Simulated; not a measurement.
# GaN (P6_3mc): ε∞ along the axis against volume, fitted and tested on a withheld row

The database entry behind the starting cell differs from later determinations by our own check (about 0.3 % short, ideal inner coordinate), so it need not match the best structure at ambient conditions.

System: GaN (P6_3mc), 2 N and 2 Ga in the cell. From the study “Phonons of GaN (P6_3mc) against volume”.

Method: DFT PBE, scalar-relativistic, plane waves, PAW; PAW set soft_1. Settings shared by all rows: cutoff 420 eV. Only the zone centre was solved, so an instability at another wavevector cannot show here.

Each row is one cell with its response, relaxed at fixed volume as far as symmetry leaves anything free; energies are extrapolated to zero smearing, and E0 is that at rest; the axis is the Cartesian z axis of the cell; shape and atoms are relaxed in each cell where symmetry leaves them free.

Results; the value marked ? is withheld:

```tsv
volume (Å³/atom)	ε∞ along the axis
10.585	5.5977
10.82	5.6896
11.055	5.7886
11.29	5.8965
11.526	6.0121
11.643	6.0735
11.761	6.1408
11.996	6.2732
12.231	6.4203
12.467	?
```

What ε∞ along the axis should the row at volume = 12.467 Å³/atom hold? Fit a suitable law to the other rows.

**Law.** No simple law fixes how ε∞ follows the volume; over a few percent its logarithm is smooth, so a cubic in u = ln(V/11.643) is fitted. In symbols, ln ε∞ = c0 + c1 u + c2 u² + c3 u³.

**Fit.** Least squares on 9 rows gives c0 = 1.80409, c1 = 1.0248, c2 = 1.92535 and c3 = 1.77791.

```tsv
volume (Å³/atom)	ln ε∞	computed	fit	computed − fit
10.585	1.7224	5.5977	5.59793	-0.00023
10.82	1.7386	5.6896	5.68943	0.00017
11.055	1.7559	5.7886	5.78869	-0.00009
11.29	1.7744	5.8965	5.89622	0.00028
11.526	1.7938	6.0121	6.01306	-0.00096
11.643	1.8039	6.0735	6.07444	-0.00094
11.761	1.8150	6.1408	6.13875	0.00205
11.996	1.8363	6.2732	6.27431	-0.00111
12.231	1.8595	6.4203	6.42031	-0.00001
```

At u = 0 the slope d ln ε∞ / d ln V is 1.02, so ε∞ rises as the cell expands.

**Prediction.** At volume = 12.467 Å³/atom, the fit gives ln ε∞ = 1.8837, so the law predicts 6.57804. The computed value is 6.5820, 0.00396 above the prediction (0.1 % of it). The row lies beyond the fitted rows, so this is an extrapolation.

Measured cost of this study's runs, whether or not they are used above (PBE, GaN, 4 atoms, cutoff 420 eV), all on 4 threads of Arm Neoverse V2, shared host:

| run | k-mesh | runs | wall time |
| --- | --- | --- | --- |
| cell relaxation | 12×12×6 | 1 | 15 s |
| cell relaxation | 18×18×8 | 10 | 9.5 to 19 s each |
| DFPT phonons and Raman tensors | 18×18×8 | 1 | 13 min |
| DFPT phonons | 18×18×8 | 9 | 3 to 3.6 min each |

[Logs are printed without paths, hosts, clocks, repeated set-up lines and the standing remarks that a program may print on its own settings, such as how far it seeks lower states.]

[Hosts, paths, dates, database ids (printed as entryN), source tags and the programs' standing remarks are cut or masked in the printed files.]
